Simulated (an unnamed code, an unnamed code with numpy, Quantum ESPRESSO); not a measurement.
# BN: band edges in two programs, part 3 of 3

How far can the band-edge numbers of BN be trusted? Compute them twice, with different programs.

Quantum ESPRESSO 7.5 and the unnamed code; DFT LDA, scalar-relativistic, plane waves, GBRV ultrasoft pseudopotentials (the session's first sound run).

So far, gap (eV): step 4 (effective masses, Quantum ESPRESSO) 3.22; step 8 (effective masses, the unnamed code, LDA) 3.23.

**9. Transport from the interpolated bands, the unnamed code**

This step: DFT LDA, scalar-relativistic, plane waves, PAW; PAW set soft_1 (unnamed code with numpy post-processing).

This step gave:

* electron density-of-states mass at 300 K: 0.7 m_e, all valleys; rough where light
* gap used: 3.228 eV

Mean of the diagonal. Seebeck coefficient against n-type doping:

```csv
n-type doping (cm^-3),300 K (μV/K),600 K (μV/K),900 K (μV/K)
1.0e17,-,-737,-792
1.0e18,-,-539,-594
3.0e18,-,-445,-499
1.0e19,-,-342,-396
3.0e19,-,-252,-304
1.0e20,-,-160,-207
3.0e20,-48.9,-92.7,-130
1.0e21,-21.7,-44.1,-69.4
```

Mean of the diagonal. Seebeck coefficient against p-type doping:

```csv
p-type doping (cm^-3),300 K (μV/K),600 K (μV/K),900 K (μV/K)
1.0e17,761,858,920
1.0e18,563,659,721
3.0e18,469,565,627
1.0e19,366,462,523
3.0e19,274,368,429
1.0e20,180,268,328
3.0e20,108,184,240
1.0e21,56.1,110,156
```

Settings: bands on 12×12×12 points, 1687 star functions (5 a point), sums on 77×77×77; no shift of the gap.

The thermal density-of-states mass of electrons, 0.7 mₑ, agrees with 0.71 mₑ from the curvature and the valley count.

**10. Deformation potentials, the unnamed code**

This step gave:

```
modulus for uniform scaling (Voigt)     : 253.2 GPa
conduction volume potential             : 3.284 eV, from the electrostatic potential at the nuclei
valence volume potential                : 3.198 eV, from the electrostatic potential at the nuclei
longitudinal constants                  : 907.8, 30.7, 914.1 GPa, along x, y and z of the run's Cartesian frame, ions relaxed
effective acoustic potentials           : 5.73, 4.75 eV, electrons and holes, as the scattering model takes them: the volume part, with a shear part where a uniaxial potential or b and d were obtained; below cubic symmetry the r.m.s. over the strain directions that were run, each counted once
bulk modulus                            : 28.9 GPa
volume deformation potential of the gap : 0.086 eV, dE_gap/dlnV
```

Central differences at +-0.005; hydro per unit volume strain; mean over a degenerate set; potential at the nuclei: smooth potential under a Gaussian of 0.2 Å, mean over atoms; neither reference gives absolute potentials. Deformation, by row:

```csv
strain,band,point,kx (Å⁻¹),ky (Å⁻¹),kz (Å⁻¹),"dE/d(strain), from the electrostatic potential at the nuclei (eV)",the same from the deepest semicore band (eV),lowest branch less the mean (eV),highest branch less the mean (eV)
hydro,conduction,T,0,-0.964,-1.457,3.284,-,-,-
hydro,valence,"(-0.5,-0.63,-0.14)",-0.677,0.001,1.457,3.198,-,-,-
xx,conduction,T,0,-0.964,-1.457,8.416,-,-,-
xx,valence,"(-0.5,-0.63,-0.14)",-0.677,0.001,1.457,6.249,-,-,-
yy,conduction,T,0,-0.964,-1.457,4.379,-,-,-
yy,valence,"(-0.5,-0.63,-0.14)",-0.677,0.001,1.457,-1.714,-,-,-
zz,conduction,T,0,-0.964,-1.457,-2.94,-,-,-
zz,valence,"(-0.5,-0.63,-0.14)",-0.677,0.001,1.457,5.066,-,-,-
```

One per cent more volume, by uniform scaling, moves the gap of 3.23 eV by +1 meV.

**11. Zone-centre phonons and dielectric response, the unnamed code**

Polar scattering is set by the two dielectric constants and the longitudinal optical modes, which linear response at the zone centre gives.

This step: DFT LDA, scalar-relativistic, plane waves, PAW; PAW set soft_1 (unnamed code).

File input.yaml:

```yaml
crystal:
  lattice:
    - [0.0, 3.257937798, 2.155669083]
    - [1.246631953, 0.0, 2.155669083]
    - [1.246631953, 3.257937798, 0.0]
  atoms:
    - { symbol: B, position: [0.000133308, 0.000133308, 0.999866692] }
    - { symbol: "N", position: [0.666566692, 0.666566692, 0.333433308] }
kpoints:
  mp_grid: { grid: [10, 10, 10] }
hamiltonian:
  xc: lda
  pseudopotentials: { kind: paw, paw: { folder: soft_1 }, xc_functional: pbe }
scf:
  occupations: { method: fixed }
output:
  eigenvalues: true
phonons:
  method: dfpt
  dielectric: true
  rigid_motions: translations
```

Run with:

```
$ dft run input.yaml --threads 4 --pin off --max-ram 9216MiB --backend cpu --events-out ev --progress --plain --runs-dir out
```

Numbers of over 12 decimals in the logs are rounded to 6 here.

The log of the run:

```text
[...]
Crystal: 2 atoms, lattice volume = 17.510 Å³
Basis set: ecut = 420 eV, 337 PW (Γ), exchange–correlation on 60×60×60 points (8 copies of the dense FFT grid, shifted against one another)
Bands: 8, of which v1, the nominal top of the filled ones, is band 4 counted from 1 (3 counted from 0)
Symmetry: 4 space group operations
k-points: 504 of 1000 (irreducible under 1 space group operation, time reversal used)
[...]
SCF iter   1: F=—  HF=-527.785700 eV  |F-HF|=—  |Δ(HF+E_count)|=         —  Δρ=1.48e-1  dr2=3.75e0  ethr=3.10e-3  ⟨swp⟩=4.0  Hψ=24233  notcnv=0  defer=547
[...]
SCF iter   8: F=-526.348082 eV  HF=-526.348082 eV  |F-HF|=3.30e-12  |Δ(HF+E_count)|=  1.25e-10  Δρ=3.70e-7  dr2=1.02e-11  ethr=1.25e-12  ⟨swp⟩=7.5  Hψ=24047  notcnv=0
SCF 1 converged in 8 iterations: F = -526.348082 eV  dr2 = 1.02e-11
[...]
DFPT response loops at Γ: preconditioner auto → none (the input reference at scf.mixing.eps_inf says where Resta's filter doesn't serve); β = 0.50; Broyden in place of MSR1
── the response to a field inside a basis, on 10×10×10 k-points: an SCF that follows is theirs, and a resumed run solves both again ──
Bands: 5, of which v1, the nominal top of the filled ones, is band 4 counted from 1 (3 counted from 0)
k-points: 500 of 1000 (irreducible under 1 space group operation, time reversal used)
[...]
Eigensolver: Dense (500 Hₖ)
SCF iter   1: F=—  HF=-526.350793 eV  |F-HF|=—  |Δ(HF+E_count)|=         —  Δρ=5.13e-4  dr2=5.83e-6  ethr=1.00e-1
[...]
SCF iter   4: F=-526.350795 eV  HF=-526.350795 eV  |F-HF|=3.17e-11  |Δ(HF+E_count)|=   1.60e-7  Δρ=6.85e-6  dr2=2.16e-9  ethr=7.43e-9
SCF 1 converged in 4 iterations: F = -526.350795 eV  dr2 = 2.16e-9
[...]
SCF converged after 8 iterations
Free energy (F): -526.348082 eV
[...]
Internal energy: -526.348082 eV  (E = F + TS)
E sigma→0 (E₀):  -526.348082 eV
Fermi energy:    4.928029 eV
[...]
--- Band table (eV; the first three rows and the last of 504) ---
[...]
--- Phonons (Γ-DFPT): 6 representative perturbations + reference, on 504 of 1000 k-points (Σ response iterations 18) ---
  k mesh reduced under 1 symmetry operation, with k and −k counted as one. Each operation leaves every solved perturbation unchanged. A smaller set is not considered because the run solves the response to a homogeneous field
  ASR residual: 1.184e-4 → 0.000e0 eV/Å²; symmetrization residual: 4.902e-7 eV/Å²
  ASR residual per site (eV/Å²): 9.06e-5 1.18e-4
  Γ frequencies (cm⁻¹): 0.00 0.00 0.00 763.10 1379.84 1380.50
  ε∞ (high-frequency dielectric tensor):
        4.915183     0.000000     0.000000
        0.000000     2.761267     0.000000
        0.000000     0.000000     4.948175
  ε⁰ (static dielectric tensor: ions relaxed, cell fixed):
        6.674587     0.000000     0.000000
        0.000000     3.184645     0.000000
        0.000000     0.000000     6.701108
  ε⁰ − ε∞ (ionic part):
        1.759404     0.000000     0.000000
        0.000000     0.423378     0.000000
        0.000000     0.000000     1.752933
  softest optical mode at Γ: 763.10 cm⁻¹; the repairs (sum rule, projections) moved no ω² at Γ by more than (1.54 cm⁻¹)²
  Born effective charges Z* (e; rows j = field, columns β = displacement):
    site 0:
         2.69815    0.00000    0.00000
         0.00000    0.73163    0.00000
         0.00000    0.00000    2.69188
    site 1:
        -2.69815    0.00000    0.00000
         0.00000   -0.73163    0.00000
         0.00000    0.00000   -2.69188
  Z* charge neutrality: 6.467e-4 e pre-enforcement
  solved inside a basis spanned on kpoints, on 10×10×10 k-points, its susceptibility summed on 14×14×14: ε∞ is read to err by 1.3e-2, Z* by 9.5e-3 e (field_mesh: kpoints solves on kpoints); Z* is corrected for what the basis lacks
  optical modes at Γ without the LO–TO term, one row a degenerate level:
      ω (cm⁻¹)  modes    IR ((D/Å)²/amu)
        763.10      1             2.0241
       1379.84      1            27.4002
       1380.50      1            27.5280
  optical modes at Γ + LO–TO along q̂ = [1.0000, 0.0000, 0.0000]:
      ω (cm⁻¹)  modes    IR ((D/Å)²/amu)
        763.10      1             2.0241
       1379.84      1            27.4002
       1608.72      1            27.5280
  optical modes at Γ + LO–TO along q̂ = [0.0000, 1.0000, 0.0000]:
      ω (cm⁻¹)  modes    IR ((D/Å)²/amu)
        819.52      1             2.0241
       1379.84      1            27.4002
       1380.50      1            27.5280
  optical modes at Γ + LO–TO along q̂ = [0.0000, 0.0000, 1.0000]:
      ω (cm⁻¹)  modes    IR ((D/Å)²/amu)
        763.10      1             2.0241
       1380.50      1            27.5280
       1605.75      1            27.4002
```

It took 18 s on 4 threads of Intel Xeon Platinum 8488C (Sapphire Rapids), shared host; peak memory 0.85 GiB.

This step gave:

```
VBM k         : -0.5, 0.4, -0.1000
CBM k         : 0, -0.5, -0.5
Γ frequencies : 0, 0, 0, 763.1, 1380, 1380 cm⁻¹ (negative: imaginary), no LO-TO term
point group   : mm2
```

ε∞:

```
4.92 0.00 0.00
0.00 2.76 0.00
0.00 0.00 4.95
```

ε₀ (ions relaxed, fixed cell):

```
6.67 0.00 0.00
0.00 3.18 0.00
0.00 0.00 6.70
```

Born charge (rows field, columns displacement) (e), principal values of the symmetric part by kind of site:

```csv
atom,atoms with these values,low,middle,high,mean
B1,1,0.73,2.69,2.70,2.04
N2,1,-2.70,-2.69,-0.73,-2.04
```

In full for B1:

```
2.70 0.00 0.00
0.00 0.73 0.00
0.00 0.00 2.69
```

The ions raise the dielectric constant from 4.21 to 5.52, as means over the axes. At Γ itself the modes leave out the LO-TO term; with it the longitudinal polar modes lie above their transverse partners.

**12. Summary of results**

| Item | Value |
| --- | --- |
| gap | 3.22 (Quantum ESPRESSO), 3.23 (unnamed code) eV |
| electron conductivity mass | 0.458 (Quantum ESPRESSO), 0.46 (unnamed code) mₑ |
| Seebeck, p-type 1e19 cm⁻³, 300 K | 366 (Quantum ESPRESSO), 366 (unnamed code) µV/K |
| volume deformation potential of the gap | 0.111 (Quantum ESPRESSO), 0.086 (unnamed code) eV |
| bulk modulus | 28.8 (Quantum ESPRESSO), 28.9 (unnamed code) GPa |

**Reading.** The gaps differ by 7 meV. Among the quantities of the table that exceed 0.2 in their units, and the masses, the largest relative difference is in the electron conductivity mass (0.4 %), and the median over these 4 is 0.3 %. The programs use different potentials, which explains part of the differences. Potentials of a single edge depend on each program's reference level, so only differences of edges are ranked here. The runs shown took CPU time: 77 s in the unnamed code, on shared hosts. The structure was relaxed in Quantum ESPRESSO beforehand. The strained runs behind the potentials are not shown. Semilocal functionals usually give gaps that are too small, and light masses that are too light along with them. The PAW files were made for PBE, whichever functional acts on the valence electrons.

[Launcher and loader lines and one remark on files are left out of these logs.]

[Logs are printed without paths, hosts, clocks, repeated set-up lines and the standing remarks that a program may print on its own settings, such as how far it seeks lower states.]

[Hosts, paths, dates, database ids (printed as entryN), source tags and the programs' standing remarks are cut or masked in the printed files.]
